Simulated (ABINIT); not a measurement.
# A GW run on MgS (Niningerite) in ABINIT, with inputs changed, part 2 of 3

Aim: change inputs of a GW run on MgS (Niningerite) and see what moves.

ABINIT 10.8.3.22 (patched build); LDA and many-body steps on it, plane waves. Known limits of the many-body steps: not at the basis limit; coarse k mesh.

So far. Step 3 (Base): The gap on the mesh goes from 2.56 eV to 4.27 eV, a correction of +1.71 eV. Step 5 (No symmetry in the self-energy): Against G0W0 in ABINIT (4×4×4 mesh, 29 bands, screening to 108.8 eV, Godby-Needs plasmon pole), the gap moves by −0.001 eV.

### 6. Smaller part of the screening matrix

Level of this step: G0W0 on LDA, plane waves, norm-conserving pseudopotentials (ABINIT).

The input, run.abi:

```
acell 3*1.0 Angstrom
rprim 
  0.000000000000 2.601650000000 2.601650000000
  2.601650000000 0.000000000000 2.601650000000
  2.601650000000 2.601650000000 0.000000000000
ntypat 2
znucl 12 16
natom 2
typat 1 2
xred 
  0.000000000000 0.000000000000 0.000000000000
  0.500000000000 0.500000000000 0.500000000000
pp_dirpath "pseudos"
pseudos "Mg.upf, S.upf"
ecut 38
ngkpt 4 4 4
nshiftk 1
shiftk 0 0 0
kptopt 1
chksymbreak 0
istwfk *1
occopt 1
irdwfk 1
optdriver 4
nband 29
gwcalctyp 0
ecutsigx 38
symsigma 1
nkptgw 2
kptgw 
  0.0000000000 0.0000000000 0.0000000000
  0.5000000000 0.5000000000 0.0000000000
bdgw 
  6 12
  7 10
ecuteps 2
irdscr 1
ppmodel 1
indata_prefix "in"
outdata_prefix "out"
tmpdata_prefix "tmp"
```

On the command line:

```bash
> abinit run.abi > log
```

What it wrote:

```text
.Version 10.8.3.22 of ABINIT. v10.8.2 released Aug 2026.

 Symmetries : space group Fm -3 m (#225); Bravais cF (face-center cubic)
[... echo of the input left out ...]
== DATASET  1 ==================================================================
-   mpi_nproc: 1, omp_nthreads: -1 (-1 if OMP is not activated)

--- !DatasetInfo
iteration_state: {dtset: 1, }
dimensions: {natom: 2, nkpt: 8, mband: 29, nsppol: 1, nspinor: 1, nspden: 1, mpw: 2698, }
cutoff_energies: {ecut:  38.0, pawecutdg:  -1.0, }
electrons: {nelect:   1.60000000E+01, charge:   0.00000000E+00, occopt:   1.00000000E+00, tsmear:   1.00000000E-02, }

 SIGMA: Calculation of the GW corrections

 Based on a program developped by R.W. Godby, V. Olevano, G. Onida, and L. Reining.
 Incorporated in ABINIT by V. Olevano, G.-M. Rignanese, and M. Torrent.
.Using double precision arithmetic ; gwpc =  8

[... cell and pseudopotentials left out ...]
--------------------------------------------------------------------------------

 ==== K-mesh for the wavefunctions ====
 Number of points in the irreducible wedge :     8
[... list of points left out ...]
 Together with 48 symmetry operations and time-reversal symmetry
 yields    64 points in the full Brillouin Zone.

 ==== Q-mesh for screening function ====
 Number of points in the irreducible wedge :     8
[... list of points left out ...]
 Together with 48 symmetry operations and time-reversal symmetry
 yields    64 points in the full Brillouin Zone.

 vcoul_init : cutoff-mode = AUXILIARY_FUNCTION
 q-points for optical limit:   1
     1)      0.000010    0.000020    0.000030
 setmesh: FFT mesh size selected  =    40x   40x   40
          total number of points  =        64000

 Number of electrons calculated from density =   16.0000; Expected =   16.0000
[...]
number of omega for Sigma on real axis              0
 max omega for Sigma on real axis  [eV]           0.00
 zcut for avoiding poles [eV]                     0.10

 EPSILON^-1 parameters (SCR file):
 dimension of the eps^-1 matrix on file             89
 dimension of the eps^-1 matrix used                27
 number of plane-waves for wavefunctions          2685
 number of bands                                    29
 number of q-points in IBZ                           8
 number of frequencies                               2
 number of real frequencies                          1
 number of imag frequencies                          1

 matrix elements of self-energy operator (all in [eV])

 Perturbative Calculation

--- !SelfEnergy_ee
iteration_state: {dtset: 1, }
kpoint     : [   0.000,    0.000,    0.000, ]
spin       : 1
KS_gap     :    3.476
QP_gap     :    5.013
Delta_QP_KS:    1.537
data: !SigmaeeData |
     Band     E0 <VxcDFT>   SigX SigC(E0)      Z dSigC/dE  Sig(E)    E-E0       E
        6   4.124 -13.284 -16.382   2.541   0.796  -0.257 -13.727  -0.443   3.681
        7   4.124 -13.284 -16.382   2.541   0.796  -0.257 -13.727  -0.443   3.681
        8   4.124 -13.284 -16.382   2.541   0.796  -0.257 -13.727  -0.443   3.681
[...]
--- !SelfEnergy_ee
iteration_state: {dtset: 1, }
kpoint     : [   0.500,    0.500,    0.000, ]
spin       : 1
KS_gap     :    4.261
QP_gap     :    6.035
Delta_QP_KS:    1.774
data: !SigmaeeData |
     Band     E0 <VxcDFT>   SigX SigC(E0)      Z dSigC/dE  Sig(E)    E-E0       E
[...]
9   6.683 -10.852  -6.192  -3.224   0.821  -0.218  -9.672   1.179   7.862
       10   8.392  -8.957  -4.414  -3.386   0.825  -0.212  -8.003   0.955   9.346

== END DATASET(S) ==============================================================
================================================================================

 -outvars: echo values of variables after computation  --------
           etotal      0.0000000000E+00
            nband          29
             nkpt           8
          spgroup         225
 [... the other variables as echoed above ...]

 Calculation completed.
```

Run time: 3.2 s. Hardware: 1 MPI rank of Arm Neoverse V1, shared host; peak memory 0.18 GiB.

Numbers from this step:

| Quantity | Value |
| --- | --- |
| G0W0 gap on the points computed | 4.181 eV |
| starting gap on the mesh | 2.559 eV |
| k of the valence top | 0, 0, 0 |
| k of the conduction bottom | 0.5, 0.5, 0 |
| Z at the valence top | 0.796 |
| Z at the conduction bottom | 0.821 |
| least direct G0W0 gap on the computed points | 5.014 eV |

### 7. Fewer bands in the self-energy

run.abi, as its differences from that of step 6:

```diff
@@ -24,3 +24,3 @@
 optdriver 4
-nband 29
+nband 14
 gwcalctyp 0
@@ -35,3 +35,3 @@
   7 10
-ecuteps 2
+ecuteps 4
 irdscr 1
```

On the command line:

```bash
> abinit run.abi > log
```

What it wrote:

```text
.Version 10.8.3.22 of ABINIT. v10.8.2 released Aug 2026.

 Symmetries : space group Fm -3 m (#225); Bravais cF (face-center cubic)
[... echo of the input left out ...]
== DATASET  1 ==================================================================
-   mpi_nproc: 1, omp_nthreads: -1 (-1 if OMP is not activated)

--- !DatasetInfo
iteration_state: {dtset: 1, }
dimensions: {natom: 2, nkpt: 8, mband: 14, nsppol: 1, nspinor: 1, nspden: 1, mpw: 2698, }
cutoff_energies: {ecut:  38.0, pawecutdg:  -1.0, }
electrons: {nelect:   1.60000000E+01, charge:   0.00000000E+00, occopt:   1.00000000E+00, tsmear:   1.00000000E-02, }

 SIGMA: Calculation of the GW corrections

 Based on a program developped by R.W. Godby, V. Olevano, G. Onida, and L. Reining.
 Incorporated in ABINIT by V. Olevano, G.-M. Rignanese, and M. Torrent.
.Using double precision arithmetic ; gwpc =  8

[... cell and pseudopotentials left out ...]
--------------------------------------------------------------------------------

 ==== K-mesh for the wavefunctions ====
 Number of points in the irreducible wedge :     8
[... list of points left out ...]
 Together with 48 symmetry operations and time-reversal symmetry
 yields    64 points in the full Brillouin Zone.

 ==== Q-mesh for screening function ====
 Number of points in the irreducible wedge :     8
[... list of points left out ...]
 Together with 48 symmetry operations and time-reversal symmetry
 yields    64 points in the full Brillouin Zone.

 vcoul_init : cutoff-mode = AUXILIARY_FUNCTION
 q-points for optical limit:   1
     1)      0.000010    0.000020    0.000030
 setmesh: FFT mesh size selected  =    40x   40x   40
          total number of points  =        64000

 Number of electrons calculated from density =   16.0000; Expected =   16.0000
[...]
number of omega for Sigma on real axis              0
 max omega for Sigma on real axis  [eV]           0.00
 zcut for avoiding poles [eV]                     0.10

 EPSILON^-1 parameters (SCR file):
 dimension of the eps^-1 matrix on file             89
 dimension of the eps^-1 matrix used                89
 number of plane-waves for wavefunctions          2685
 number of bands                                    29
 number of q-points in IBZ                           8
 number of frequencies                               2
 number of real frequencies                          1
 number of imag frequencies                          1

 matrix elements of self-energy operator (all in [eV])

 Perturbative Calculation

--- !SelfEnergy_ee
iteration_state: {dtset: 1, }
kpoint     : [   0.000,    0.000,    0.000, ]
spin       : 1
KS_gap     :    3.476
QP_gap     :    5.074
Delta_QP_KS:    1.598
data: !SigmaeeData |
     Band     E0 <VxcDFT>   SigX SigC(E0)      Z dSigC/dE  Sig(E)    E-E0       E
        6   4.124 -13.284 -16.382   3.332   0.798  -0.252 -13.097   0.187   4.311
        7   4.124 -13.284 -16.382   3.332   0.798  -0.252 -13.097   0.187   4.311
        8   4.124 -13.284 -16.382   3.332   0.798  -0.252 -13.097   0.187   4.311
[...]
--- !SelfEnergy_ee
iteration_state: {dtset: 1, }
kpoint     : [   0.500,    0.500,    0.000, ]
spin       : 1
KS_gap     :    4.261
QP_gap     :    6.179
Delta_QP_KS:    1.918
data: !SigmaeeData |
     Band     E0 <VxcDFT>   SigX SigC(E0)      Z dSigC/dE  Sig(E)    E-E0       E
[...]
9   6.683 -10.852  -6.192  -2.440   0.833  -0.201  -9.003   1.848   8.531
       10   8.392  -8.957  -4.414  -2.477   0.841  -0.189  -7.220   1.737  10.129

== END DATASET(S) ==============================================================
================================================================================

 -outvars: echo values of variables after computation  --------
           etotal      0.0000000000E+00
            nband          14
             nkpt           8
          spgroup         225
 [... the other variables as echoed above ...]

 Calculation completed.
```

It took 3.4 s on 1 MPI rank; peak memory 0.17 GiB.

Numbers from this step:

| Property | Result |
| --- | --- |
| G0W0 gap on the points computed | 4.220 eV |
| starting gap on the mesh | 2.559 eV |
| k of the valence top | 0, 0, 0 |
| k of the conduction bottom | 0.5, 0.5, 0 |
| Z at the valence top | 0.798 |
| Z at the conduction bottom | 0.833 |
| least direct G0W0 gap on the computed points | 5.075 eV |

### 8. Exchange cutoff

run.abi, as its differences from that of step 7:

```diff
@@ -24,5 +24,5 @@
 optdriver 4
-nband 14
+nband 29
 gwcalctyp 0
-ecutsigx 38
+ecutsigx 76
 symsigma 1
```

On the command line:

```bash
> abinit run.abi > log
```

What it wrote:

```text
.Version 10.8.3.22 of ABINIT. v10.8.2 released Aug 2026.

 Symmetries : space group Fm -3 m (#225); Bravais cF (face-center cubic)
[... echo of the input left out ...]
== DATASET  1 ==================================================================
-   mpi_nproc: 1, omp_nthreads: -1 (-1 if OMP is not activated)

--- !DatasetInfo
iteration_state: {dtset: 1, }
dimensions: {natom: 2, nkpt: 8, mband: 29, nsppol: 1, nspinor: 1, nspden: 1, mpw: 2698, }
cutoff_energies: {ecut:  38.0, pawecutdg:  -1.0, }
electrons: {nelect:   1.60000000E+01, charge:   0.00000000E+00, occopt:   1.00000000E+00, tsmear:   1.00000000E-02, }

 SIGMA: Calculation of the GW corrections

 Based on a program developped by R.W. Godby, V. Olevano, G. Onida, and L. Reining.
 Incorporated in ABINIT by V. Olevano, G.-M. Rignanese, and M. Torrent.
.Using double precision arithmetic ; gwpc =  8

[... cell and pseudopotentials left out ...]
--------------------------------------------------------------------------------

 ==== K-mesh for the wavefunctions ====
 Number of points in the irreducible wedge :     8
[... list of points left out ...]
 Together with 48 symmetry operations and time-reversal symmetry
 yields    64 points in the full Brillouin Zone.

 ==== Q-mesh for screening function ====
 Number of points in the irreducible wedge :     8
[... list of points left out ...]
 Together with 48 symmetry operations and time-reversal symmetry
 yields    64 points in the full Brillouin Zone.

 vcoul_init : cutoff-mode = AUXILIARY_FUNCTION
 q-points for optical limit:   1
     1)      0.000010    0.000020    0.000030
 setmesh: FFT mesh size selected  =    48x   48x   48
          total number of points  =       110592

 Number of electrons calculated from density =   16.0000; Expected =   16.0000
[...]
number of omega for Sigma on real axis              0
 max omega for Sigma on real axis  [eV]           0.00
 zcut for avoiding poles [eV]                     0.10

 EPSILON^-1 parameters (SCR file):
 dimension of the eps^-1 matrix on file             89
 dimension of the eps^-1 matrix used                89
 number of plane-waves for wavefunctions          2685
 number of bands                                    29
 number of q-points in IBZ                           8
 number of frequencies                               2
 number of real frequencies                          1
 number of imag frequencies                          1

 matrix elements of self-energy operator (all in [eV])

 Perturbative Calculation

--- !SelfEnergy_ee
iteration_state: {dtset: 1, }
kpoint     : [   0.000,    0.000,    0.000, ]
spin       : 1
KS_gap     :    3.476
QP_gap     :    5.117
Delta_QP_KS:    1.640
data: !SigmaeeData |
     Band     E0 <VxcDFT>   SigX SigC(E0)      Z dSigC/dE  Sig(E)    E-E0       E
        6   4.124 -13.284 -16.383   2.438   0.786  -0.273 -13.803  -0.519   3.605
        7   4.124 -13.284 -16.383   2.438   0.786  -0.273 -13.803  -0.519   3.605
        8   4.124 -13.284 -16.383   2.438   0.786  -0.273 -13.803  -0.519   3.605
[...]
--- !SelfEnergy_ee
iteration_state: {dtset: 1, }
kpoint     : [   0.500,    0.500,    0.000, ]
spin       : 1
KS_gap     :    4.261
QP_gap     :    6.088
Delta_QP_KS:    1.827
data: !SigmaeeData |
     Band     E0 <VxcDFT>   SigX SigC(E0)      Z dSigC/dE  Sig(E)    E-E0       E
[...]
9   6.683 -10.852  -6.193  -3.201   0.819  -0.221  -9.657   1.194   7.877
       10   8.392  -8.957  -4.414  -3.335   0.824  -0.213  -7.961   0.996   9.387

== END DATASET(S) ==============================================================
================================================================================

 -outvars: echo values of variables after computation  --------
           etotal      0.0000000000E+00
            nband          29
             nkpt           8
          spgroup         225
 [... the other variables as echoed above ...]

 Calculation completed.
```

Run time: 5.3 s. Hardware: 1 MPI rank; peak memory 0.3 GiB.

This step gave:

- G0W0 gap on the points computed: 4.272 eV
- starting gap on the mesh: 2.559 eV
- k of the valence top: 0, 0, 0
- k of the conduction bottom: 0.5, 0.5, 0
- Z at the valence top: 0.786
- Z at the conduction bottom: 0.819
- least direct G0W0 gap on the computed points: 5.117 eV

### 9. Unknown plasmon-pole model

run.abi, as its differences from that of step 8:

```diff
@@ -26,3 +26,3 @@
 gwcalctyp 0
-ecutsigx 76
+ecutsigx 38
 symsigma 1
@@ -37,3 +37,3 @@
 irdscr 1
-ppmodel 1
+ppmodel 7
 indata_prefix "in"
```

On the command line:

```bash
> abinit run.abi > log
```

What it wrote:

```text
.Version 10.8.3.22 of ABINIT. v10.8.2 released Aug 2026.

 Symmetries : space group Fm -3 m (#225); Bravais cF (face-center cubic)
================================================================================
 Values of the parameters that define the memory need of the present run
     intxc =       0    ionmov =       0      iscf =       7    lmnmax =       6
     lnmax =       6     mgfft =      40  mpssoang =       3    mqgrid =    3001
     natom =       2  nloc_mem =       1    nspden =       1   nspinor =       1
    nsppol =       1      nsym =      48    n1xccc =    2501    ntypat =       2
    occopt =       1   xclevel =       1
-    mband =          29        mffmem =           1         mkmem =           8
       mpw =        2698          nfft =       64000          nkpt =           8
================================================================================
  Rough estimation (10% accuracy) of disk space for files :
================================================================================

--------------------------------------------------------------------------------
------------- Echo of variables that govern the present computation ------------
--------------------------------------------------------------------------------
 -outvars: echo values of preprocessed input variables --------
            acell      1.8897261259E+00  1.8897261259E+00  1.8897261259E+00 Bohr

             bdgw           6      12       7      10
      chksymbreak           0
             ecut      3.80000000E+01 Hartree
          ecuteps      4.00000000E+00 Hartree
         ecutsigx      3.80000000E+01 Hartree
          ecutwfn      3.80000000E+01 Hartree
-          fftalg         112
           irdscr           1
           irdwfk           1

[...]
--- l  ekb(1:nproj) -->
[...]
pspatm: atomic psp has been read  and splines computed

- S Generated using ONCVPSP code by D. R. Hamann
- 16.00000   6.00000  180309                  znucl, zion, pspdat
12 -1012 2 -1 1132                            pspcod,pspxc,lmax,lloc,mmax
     nproj     2     2     2
  pspatm : epsatm=    8.64647033
         --- l  ekb(1:nproj) -->
[...]
1    3.264508    0.889325
             2   -2.858321   -0.603195
 pspatm: atomic psp has been read  and splines computed

   2.86110328E+02                                ecore*ucvol(ha*bohr**3)
--------------------------------------------------------------------------------

 ==== K-mesh for the wavefunctions ====
 Number of points in the irreducible wedge :     8
 Reduced coordinates and weights :

     1)     0.00000000E+00  0.00000000E+00  0.00000000E+00       0.01563
     2)     2.50000000E-01  0.00000000E+00  0.00000000E+00       0.12500
     3)     5.00000000E-01  0.00000000E+00  0.00000000E+00       0.06250
[...]
Together with 48 symmetry operations and time-reversal symmetry
 yields    64 points in the full Brillouin Zone.

 ==== Q-mesh for screening function ====
 Number of points in the irreducible wedge :     8
 Reduced coordinates and weights :

[...]
7)     5.00000000E-01  5.00000000E-01  0.00000000E+00       0.04688
     8)    -2.50000000E-01  5.00000000E-01  2.50000000E-01       0.09375

 Together with 48 symmetry operations and time-reversal symmetry
 yields    64 points in the full Brillouin Zone.

 vcoul_init : cutoff-mode = AUXILIARY_FUNCTION
 q-points for optical limit:   1
     1)      0.000010    0.000020    0.000030
 setmesh: FFT mesh size selected  =    40x   40x   40
          total number of points  =        64000

 Number of electrons calculated from density =   16.0000; Expected =   16.0000
 average of density, n =  0.067320
 r_s =    1.5249
 omega_plasma =   25.0282 [eV]

--- !BUG
message: |
    Wrong ppm%model: 7

  Action: contact ABINIT group (please attach the output of `abinit -b`)

--- from the log ---
Wrong ppm%model: 7
```

The job ended after 1.8 s (1 MPI rank; peak memory 0.15 GiB).

The run stopped with an error after 1.8 s.

The program's words: Wrong ppm%model: 7

The fault put into this input: unknown plasmon-pole model.

(Part 2 of 3 ends here.)

[Paths, hosts, dates, memory and timing lines, banners, echoed tables and standing remarks are left out of the program output.]

[Logs are printed without paths, hosts, clocks, repeated set-up lines and the standing remarks that a program may print on its own settings, such as how far it seeks lower states.]

[Runs of the session that timed out or met a known fault of the program may be left out.]

[Hosts, paths, dates, database ids (printed as entryN), source tags and the programs' standing remarks are cut or masked in the printed files.]

[G0W0 gaps are taken among the corrected bands and points alone; a level outside them can change the order at an edge.]

[Where the unnamed code stands beside ABINIT at settings called matched, ABINIT's density can come from a denser mesh and the files from another edition; pairs whose starting gaps differed by over 0.03 eV were left out, so agreement reads better than it is.]
